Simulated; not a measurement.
# The valence band of KClO2 as photoemission sees it, part 2 of 3

Wanted: projected DOS of KClO2, weighted into photoemission and X-ray emission spectra, at several levels of theory.

DFT, PBEsol, plane-wave PAW, default files, scalar-relativistic (the session's first sound run).

So far. Step 2 (Self-consistent run, DOS and bands): At this level the gap is 2.19 eV on the path.

### 3. With LDA

This step: DFT, LDA, plane-wave PAW, default files, scalar-relativistic.

The run is repeated with LDA on the same cell, to see how much the levels hang on the functional.

Input file input.yaml:

```yaml
crystal:
  lattice:
    - [3.0723, -3.1899, 0.0]
    - [3.0723, 3.1899, 0.0]
    - [0.0, 0.0, 7.3755]
  atoms:
    - { symbol: K, position: [0.0, 0.0, 0.5] }
    - { symbol: K, position: [0.0, 0.0, 0.0] }
    - { symbol: Cl, position: [0.46861, 0.53139, 0.75] }
    - { symbol: Cl, position: [0.53139, 0.46861, 0.25] }
    - { symbol: O, position: [0.8816, 0.531, 0.25] }
    - { symbol: O, position: [0.1184, 0.469, 0.75] }
    - { symbol: O, position: [0.531, 0.8816, 0.75] }
    - { symbol: O, position: [0.469, 0.1184, 0.25] }
kpoints:
  mp_grid: { grid: [6, 6, 4] }
  band_path:
    path:
      - [[0.0, 0.0, 0.0], [-0.5, 0.5, 0.0], [-0.481907, 0.518093, 0.0]]
      - [[0.481907, 0.481907, 0.0], [0.0, 0.0, 0.0], [0.0, 0.0, 0.5], [0.481907, 0.481907, 0.5]]
      - [[-0.481907, 0.518093, 0.5], [-0.5, 0.5, 0.5], [-0.5, 0.5, 0.0]]
      - [[0.0, 0.0, 0.0], [0.0, 0.5, 0.0], [0.0, 0.5, 0.5]]
    npoints: 10
scf:
  occupations: { method: fermi_dirac, width: 0.02 }
  n_extra_bands: 20
hamiltonian:
  xc: lda
  pseudopotentials: { kind: paw }
output:
  forces: true
  stress: true
  dos:
    projected: true
    de: 0.05
    e_range: [-30, 12]
    nscf_kmesh: { grid: [10, 10, 6] }
  fatbands: true
```

Command:

```
$ dft run input.yaml --threads 2 --pin off --max-ram 4096MiB --backend cpu --events-out ev --progress --plain --runs-dir out
```

Numbers of over 12 decimals in the logs are rounded to 6 here.

Log:

```text
[...]
Crystal: 8 atoms, lattice volume = 144.565 Å³
Basis set: ecut = 420 eV, 2837 PW (Γ)
Bands: 48, of which v1, the nominal top of the filled ones, is band 28 counted from 1 (27 counted from 0)
Symmetry: 8 space group operations
[...]
k-points: 39 of 144
[...]
SCF iter   1: F=—  HF=-7297.260577 eV  |F-HF|=—  |Δ(HF+E_count)|=         —  Δρ=1.17e-2  dr2=1.62e-1  ethr=1.77e-3  ⟨swp⟩=6.0  Hψ=8881  notcnv=0  defer=168
[...]
SCF iter   7: F=-7297.214484 eV  HF=-7297.214484 eV  |F-HF|=7.41e-9  |Δ(HF+E_count)|=   9.32e-8  Δρ=5.04e-6  dr2=2.95e-8  ethr=1.79e-10  ⟨swp⟩=11.3  Hψ=10123  notcnv=0
SCF 1 converged in 7 iterations: F = -7297.214484 eV  dr2 = 2.95e-8
[...]
NSCF: frozen V_eff on 94 k-points
[...]
SCF converged after 7 iterations
Free energy (F): -7297.214484 eV
[...]
Internal energy: -7297.214484 eV  (E = F + TS)
E sigma→0 (E₀):  -7297.214484 eV
Fermi energy:    5.494396 eV
[...]
--- Forces (eV/Å), atoms counted from 1 ---
  atom   1  K     -0.00000000    -0.00000000     0.00000000
  atom   2  K     -0.00000000     0.00000000    -0.00000000
  atom   3  Cl     0.00000000    -0.13746511     0.00000000
  atom   4  Cl     0.00000000     0.13746511     0.00000000
  atom   5  O      0.15413058    -0.04884964     0.00000000
  atom   6  O     -0.15413058     0.04884964     0.00000000
  atom   7  O      0.15413058     0.04884964     0.00000000
  atom   8  O     -0.15413058    -0.04884964     0.00000000
  max |Σ_I F_I| component: 2.78e-17 eV/Å
--- Stress (GPa, compression-positive) ---
       -2.459744       0.000000       0.000000
        0.000000      -2.439956       0.000000
        0.000000       0.000000      -2.400434
  P = ⅓ Tr σ = -2.4334 GPa (-24.334 kbar)
--- Band table (eV; the first three rows and the last of 39) ---
  k-point 0: bands = [... 24 lower, 1.4800, 1.5294, 3.9451, 4.4487, 7.3971, 8.8206, 9.1034, 9.2600, ... 16 higher]
  k-point 1: bands = [... 24 lower, 1.4484, 1.4845, 4.0131, 4.3676, 7.6143, 8.6359, 9.1214, 9.2328, ... 16 higher]
  k-point 2: bands = [... 24 lower, 1.3963, 1.3963, 4.1839, 4.1839, 8.1368, 8.1368, 9.1724, 9.1724, ... 16 higher]
  k-point 38: bands = [... 24 lower, 1.8141, 1.8141, 3.5289, 3.5289, 6.6583, 6.6583, 6.7093, 6.7093, ... 16 higher]
```

It took 29 s on 2 threads of Arm Neoverse V2, shared host; peak memory 0.61 GiB.

Numbers from this step:

* free energy: -7297.2145 eV
* Fermi energy: 5.494 eV
* pressure: -2.433 GPa
* gap on the k-mesh: 2.097 eV
* share of occupied states in no projected shell: 0.0125 of the occupied states in the window
* gap on the path: 2.097 eV
* least direct gap on the path: 2.826 eV

The electronic bands at the labelled points (eV, zero at the valence-band maximum; v1 is the highest filled band, c1 the lowest empty one):

```tsv
point	v4	v3	v2	v1	c1	c2	c3	c4
Γ	-2.97	-2.92	-0.50	0.00	2.95	4.37	4.66	4.81
halfway	-2.95	-2.81	-0.76	-0.41	2.79	3.19	3.37	3.51
Y	-2.68	-2.59	-0.93	-0.80	2.10	2.22	2.27	2.30
halfway	-2.68	-2.59	-0.93	-0.80	2.10	2.22	2.27	2.30
C0	-2.68	-2.59	-0.93	-0.80	2.10	2.23	2.28	2.31
jump to Σ0	-2.68	-2.59	-0.93	-0.80	2.10	2.23	2.28	2.31
halfway	-2.79	-2.63	-0.63	-0.44	3.12	3.48	3.57	3.59
Γ	-2.97	-2.92	-0.50	0.00	2.95	4.37	4.66	4.81
halfway	-3.00	-2.96	-0.44	-0.08	3.17	4.19	4.67	4.78
Z	-3.05	-3.05	-0.27	-0.27	3.69	3.69	4.72	4.72
halfway	-2.70	-2.70	-0.59	-0.59	3.38	3.38	3.58	3.58
A0	-2.63	-2.63	-0.92	-0.92	2.22	2.22	2.27	2.27
jump to E0	-2.63	-2.63	-0.92	-0.92	2.22	2.22	2.27	2.27
halfway	-2.63	-2.63	-0.92	-0.92	2.21	2.21	2.26	2.26
T	-2.63	-2.63	-0.92	-0.92	2.21	2.21	2.26	2.26
halfway	-2.67	-2.60	-0.94	-0.85	2.13	2.23	2.27	2.27
Y	-2.68	-2.59	-0.93	-0.80	2.10	2.22	2.27	2.30
jump to Γ	-2.97	-2.92	-0.50	0.00	2.95	4.37	4.66	4.81
halfway	-2.99	-2.89	-0.57	-0.23	3.02	3.59	4.04	4.34
S	-3.03	-2.87	-0.59	-0.49	2.34	2.83	4.01	4.23
halfway	-3.03	-2.90	-0.61	-0.53	2.43	2.77	4.09	4.22
R	-2.97	-2.97	-0.60	-0.60	2.62	2.62	4.19	4.19
```

Of the projections kept (K s, Cl s, Cl p, O s, O p, not projected), the largest for each band there; the rest of the weight can lie on other orbitals:

```tsv
point	v4	v3	v2	v1	c1	c2	c3	c4
Γ	O p 0.96	O p 0.97	O p 0.61	O p 0.60	K s 0.46	O p 0.44	Cl p 0.48	Cl p 0.48
Y	O p 0.94	O p 0.94	O p 0.67	O p 0.58	Cl p 0.50	O p 0.35	O p 0.39	Cl p 0.49
C0	O p 0.94	O p 0.94	O p 0.67	O p 0.58	Cl p 0.50	O p 0.35	O p 0.39	Cl p 0.49
Σ0	O p 0.94	O p 0.94	O p 0.67	O p 0.58	Cl p 0.50	O p 0.35	O p 0.39	Cl p 0.49
Γ	O p 0.96	O p 0.97	O p 0.61	O p 0.60	K s 0.46	O p 0.44	Cl p 0.48	Cl p 0.48
Z	O p 0.96	O p 0.96	O p 0.61	O p 0.61	K s 0.32	K s 0.32	Cl p 0.48	Cl p 0.48
```

The DOS has structure finer than the step of the table below, so its rows give means over 2 eV, whole bins alone (the curve runs from -24.8 to 9.22 eV). Peaks (eV: height): total -23.3: 21.2, -19.7: 22.0, -12.8: 58.6, -3.1: 14.5; O 2p -8.1: 5.25, -6.9: 5.63, -3.1: 13.9, -0.6: 6.38; K 3p -12.8: 56.9; Cl 3p -19.7: 4.58, -6.9: 5.59, -6.6: 4.73, -0.6: 3.59; O 2s -23.3: 8.35, -19.7: 16.2, -13.4: 2.87.

* holds the states left over by the projection beside any projected weight of its own. DOS against E, zero at the valence-band maximum; means over each step; 7 of 8 lines; values in states/eV/cell:

```tsv
E (eV)	total	O 2p	K 3p	Cl 3p	O 2s	K 4p*	Cl 3s
-22	0	0	0	0	0	0	0
-20	2.00	0.0737	0.00398	0.430	1.46	0	2.2e-4
-18	0	0	0	0	0	0	0
-16	0	0	0	0	0	0	0
-14	2.02	0.152	0.469	0.143	0.635	0	0.597
-12	5.98	0.0771	5.44	0.0633	0.219	0	0.174
-10	0	0	0	0	0	0	0
-8	3.85	1.74	0	1.52	0.430	0.0765	0.0319
-6	2.15	0.864	0	1.10	0.115	0.0377	0.0218
-4	4.16	3.75	0	0.0865	0.00807	0.168	0.0756
-2	1.84	1.73	0	0.0367	0.00454	0.0547	0.0111
0	2.00	1.23	0	0.696	7.4e-4	0.0611	9.6e-5
2	1.56	0.524	0	0.596	0.108	0.180	0.0674
4	2.70	0.838	0	0.939	0.125	0.510	0.0945
6	3.84	0.253	0	0.0925	0.0218	2.48	0.0567
8	7.12	0.146	0	0.0445	0.0110	6.57	0.0113
```

Side by side:

```tsv
quantity	this run	base run	difference
gap on the path (eV)	2.0967	2.1884	-0.0917
least direct gap on the path (eV)	2.8258	2.9217	-0.0959
gap on the k-mesh (eV)	2.0967	2.1884	-0.0917
```

One result that differs is the gap on the path, 2.10 eV against 2.19 eV.

At this level the gap is 2.10 eV on the path.

### 4. With r²SCAN

This step: DFT, r2SCAN, plane-wave PAW, default files, scalar-relativistic.

The run is repeated with r²SCAN on the same cell, to see how much the levels hang on the functional.

Changes to input.yaml since step 3:

```diff
@@ -27,3 +27,3 @@
 hamiltonian:
-  xc: lda
+  xc: r2scan
   pseudopotentials: { kind: paw }
```

Log:

```text
[...]
Crystal: 8 atoms, lattice volume = 144.565 Å³
Basis set: ecut = 500 eV, 3655 PW (Γ), exchange–correlation on 144×144×216 points (64 copies of the dense FFT grid, shifted against one another)
Bands: 48, of which v1, the nominal top of the filled ones, is band 28 counted from 1 (27 counted from 0)
Symmetry: 8 space group operations
[...]
k-points: 39 of 144
[...]
SCF iter   1: F=—  HF=-7522.002457 eV  |F-HF|=—  |Δ(HF+E_count)|=         —  Δρ=6.89e-3  dr2=4.96e-2  dr2_τ=4.18e-1  ethr=1.77e-3  ⟨swp⟩=6.1  Hψ=8877  notcnv=0  defer=217
[...]
SCF iter   7: F=-7522.092388 eV  HF=-7522.092388 eV  |F-HF|=5.75e-9  |Δ(HF+E_count)|=   3.32e-7  Δρ=2.55e-6  dr2=9.94e-9  dr2_τ=1.35e-9  ethr=1.79e-10  ⟨swp⟩=11.3  Hψ=10666  notcnv=0
SCF 1 converged in 7 iterations: F = -7522.092388 eV  dr2 = 9.94e-9
[...]
SCF converged after 7 iterations
Free energy (F): -7522.092388 eV
[...]
Internal energy: -7522.092388 eV  (E = F + TS)
E sigma→0 (E₀):  -7522.092388 eV
Fermi energy:    5.741813 eV
[...]
--- Forces (eV/Å), atoms counted from 1 ---
  atom   1  K     -0.00000000     0.00000000     0.00000000
  atom   2  K     -0.00000000     0.00000000     0.00000000
  atom   3  Cl     0.00000000    -0.32180038     0.00000000
  atom   4  Cl     0.00000000     0.32180038     0.00000000
  atom   5  O      0.22429240    -0.16006357     0.00000000
  atom   6  O     -0.22429240     0.16006357     0.00000000
  atom   7  O      0.22429240     0.16006357     0.00000000
  atom   8  O     -0.22429240    -0.16006357     0.00000000
  max |Σ_I F_I| component: 5.55e-17 eV/Å
--- Stress (GPa, compression-positive) ---
        0.986018       0.000000       0.000000
        0.000000       0.293533       0.000000
        0.000000       0.000000      -0.261697
  P = ⅓ Tr σ = 0.3393 GPa (3.393 kbar)
--- Band table (eV; the first three rows and the last of 39) ---
  k-point 0: bands = [... 24 lower, 1.3717, 1.4417, 3.8956, 4.3880, 8.1226, 9.4674, 9.7390, 9.8999, ... 16 higher]
  k-point 1: bands = [... 24 lower, 1.3328, 1.4118, 3.9619, 4.3084, 8.3317, 9.2926, 9.7579, 9.8720, ... 16 higher]
  k-point 2: bands = [... 24 lower, 1.3420, 1.3420, 4.1288, 4.1288, 8.8269, 8.8269, 9.8102, 9.8102, ... 16 higher]
  k-point 38: bands = [... 24 lower, 1.7757, 1.7757, 3.4945, 3.4945, 7.2159, 7.2159, 7.3141, 7.3141, ... 16 higher]
```

Run time: 57 s. Hardware: 2 threads; peak memory 0.91 GiB.

This step gave:

* free energy: -7522.0924 eV
* Fermi energy: 5.742 eV
* pressure: 0.3393 GPa
* gap on the k-mesh: 2.712 eV
* share of occupied states in no projected shell: 0.0116 of the occupied states in the window
* gap on the path: 2.712 eV
* least direct gap on the path: 3.438 eV

The electronic bands at the labelled points (eV, zero at the valence-band maximum; v1 is the highest filled band, c1 the lowest empty one):

```tsv
point	v4	v3	v2	v1	c1	c2	c3	c4
Γ	-3.02	-2.95	-0.49	0.00	3.73	5.08	5.35	5.51
halfway	-2.92	-2.78	-0.74	-0.40	3.49	3.85	4.05	4.17
Y	-2.66	-2.57	-0.92	-0.78	2.71	2.89	2.92	2.93
halfway	-2.66	-2.57	-0.92	-0.78	2.71	2.89	2.92	2.93
C0	-2.66	-2.57	-0.92	-0.77	2.72	2.90	2.93	2.94
jump to Σ0	-2.66	-2.57	-0.92	-0.77	2.72	2.90	2.93	2.94
halfway	-2.76	-2.61	-0.63	-0.42	3.78	4.17	4.22	4.25
Γ	-3.02	-2.95	-0.49	0.00	3.73	5.08	5.35	5.51
halfway	-3.06	-2.98	-0.43	-0.08	3.94	4.91	5.37	5.48
Z	-3.05	-3.05	-0.26	-0.26	4.44	4.44	5.42	5.42
halfway	-2.68	-2.68	-0.57	-0.57	4.03	4.03	4.25	4.25
A0	-2.61	-2.61	-0.89	-0.89	2.83	2.83	2.94	2.94
jump to E0	-2.61	-2.61	-0.89	-0.89	2.83	2.83	2.94	2.94
halfway	-2.61	-2.61	-0.89	-0.89	2.83	2.83	2.93	2.93
T	-2.61	-2.61	-0.89	-0.89	2.83	2.83	2.93	2.93
halfway	-2.65	-2.58	-0.92	-0.82	2.75	2.90	2.90	2.93
Y	-2.66	-2.57	-0.92	-0.78	2.71	2.89	2.92	2.93
jump to Γ	-3.02	-2.95	-0.49	0.00	3.73	5.08	5.35	5.51
halfway	-2.96	-2.87	-0.56	-0.23	3.72	4.25	4.77	5.06
S	-3.07	-2.85	-0.60	-0.47	2.97	3.44	4.72	4.95
halfway	-3.03	-2.88	-0.60	-0.51	3.06	3.39	4.79	4.94
R	-2.95	-2.95	-0.58	-0.58	3.24	3.24	4.90	4.90
```

Of the projections kept (K s, Cl s, Cl p, O s, O p, not projected), the largest for each band there; the rest of the weight can lie on other orbitals:

```tsv
point	v4	v3	v2	v1	c1	c2	c3	c4
Γ	O p 0.97	O p 0.97	O p 0.61	O p 0.60	K s 0.42	O p 0.43	Cl p 0.48	Cl p 0.48
Y	O p 0.95	O p 0.95	O p 0.67	O p 0.58	Cl p 0.51	O p 0.36	Cl p 0.50	O p 0.40
C0	O p 0.95	O p 0.95	O p 0.67	O p 0.58	Cl p 0.51	O p 0.36	Cl p 0.47	O p 0.38
Σ0	O p 0.95	O p 0.95	O p 0.67	O p 0.58	Cl p 0.51	O p 0.36	Cl p 0.47	O p 0.38
Γ	O p 0.97	O p 0.97	O p 0.61	O p 0.60	K s 0.42	O p 0.43	Cl p 0.48	Cl p 0.48
Z	O p 0.97	O p 0.97	O p 0.61	O p 0.61	K s 0.27	K s 0.27	Cl p 0.48	Cl p 0.48
```

This run's widths, added to any smearing of the DOS itself: Gaussian 0.3 eV, Lorentzian 0.05 eV plus 0.05 an eV of depth. The intensity by binding energy, zero at the valence-band maximum; values in % of the maximum within 13 eV:

```tsv
binding energy (eV)	40.8 eV	1486.7 eV	5414.7 eV
-1.0	0.397	0.283	0.309
-0.5	0.635	0.384	0.390
0.0	4.12	1.97	1.54
0.5	36.0	16.0	11.6
1.0	8.70	3.67	2.76
1.5	1.94	0.697	0.670
2.0	3.57	0.878	0.829
2.5	26.0	3.94	3.04
3.0	76.0	10.5	7.85
3.5	78.2	13.9	14.7
4.0	10.1	2.35	2.54
4.5	2.92	1.19	1.26
5.0	1.87	1.22	1.30
5.5	1.83	1.61	1.68
6.0	2.75	2.76	2.78
6.5	8.42	8.61	8.10
7.0	29.1	29.6	28.7
7.5	27.2	26.9	27.1
8.0	22.7	20.7	21.8
8.5	10.4	9.82	10.4
9.0	2.85	3.63	3.94
9.5	1.47	2.73	3.04
10.0	1.02	2.79	3.14
10.5	0.859	3.35	3.77
11.0	0.860	4.55	5.07
11.5	1.04	6.99	7.66
12.0	1.59	12.8	13.7
12.5	3.46	31.6	32.6
13.0	10.4	101	101
13.5	10.7	98.7	106
14.0	8.33	60.8	90.9
14.5	5.50	37.0	60.3
15.0	2.16	14.8	22.7
15.5	1.08	7.43	10.8
16.0	0.701	4.71	6.63
16.5	0.529	3.45	4.78
17.0	0.445	2.80	3.87
17.5	0.411	2.50	3.47
18.0	0.417	2.46	3.43
18.5	0.467	2.68	3.77
19.0	0.588	3.31	4.66
19.5	0.862	4.78	6.71
20.0	1.55	8.52	11.8
20.5	3.39	18.6	25.5
21.0	5.02	27.5	37.7
21.5	2.87	15.8	22.2
22.0	1.50	8.36	12.5
22.5	1.13	6.45	10.6
23.0	1.25	7.36	13.2
23.5	1.97	11.8	22.5
24.0	3.73	22.6	44.2
24.5	4.43	27.0	53.0
25.0	2.48	15.0	29.4
25.5	1.23	7.43	14.4
```

Spectra as before, but with a recipe of its own (widths, and in some runs the light), which changes peak heights and what is resolved: Gaussian 0.3 eV, Lorentzian 0.05 eV plus 0.05 times the binding energy, unpolarised light, analyser at 54.7°, Fermi edge at 300 K; some photon energies differ too.

The two runs compared:

```tsv
quantity	this run	base run	difference
gap on the path (eV)	2.7125	2.1884	0.524
least direct gap on the path (eV)	3.4383	2.9217	0.517
gap on the k-mesh (eV)	2.7125	2.1884	0.524
```

One result that differs is the gap on the path, 2.71 eV against 2.19 eV.

At this level the gap is 2.71 eV on the path.

### 5. Another set of PAW files

This step: DFT, PBEsol, plane-wave PAW, JTH files, scalar-relativistic.

Other PAW files test how much hangs on the potentials.

Changes to input.yaml since step 4:

```diff
@@ -27,4 +27,4 @@
 hamiltonian:
-  xc: r2scan
-  pseudopotentials: { kind: paw }
+  xc: pbesol
+  pseudopotentials: { kind: paw, source: jth }
 output:
```

Log:

```text
Error: inconsistent input (hamiltonian.pseudopotentials.source, hamiltonian.xc, hamiltonian.pseudopotentials.xc_functional): this build's library has no table of `source: jth` for `kind: paw` and the PBEsol files: it has one for `kind: paw` and the PBE files, or for `kind: paw` and the LDA files. Leave `source` out
```

The job ended after 0.02 s (2 threads; peak memory 0.036 GiB).

The program refused the input before any cycle.

The program's message: “Error: inconsistent input (hamiltonian.pseudopotentials.source, hamiltonian.xc, hamiltonian.pseudopotentials.xc_functional): this build's library has no table of `source: jth` for `kind: paw` and the …”

(Continued in part 3 of 3.)

[Logs are printed without paths, hosts, clocks, repeated set-up lines and the standing remarks that a program may print on its own settings, such as how far it seeks lower states.]

[Hosts, paths, dates, database ids (printed as entryN), source tags and the programs' standing remarks are cut or masked in the printed files.]

[Maps of the electrostatic potential energy from the program leave out the sawtooth potential of an applied field or a dipole correction, so their vacuum need not be flat; work functions include it.]

[Peak lists hold at most the 14 tallest peaks of each spectrum; further lines can be left out.]
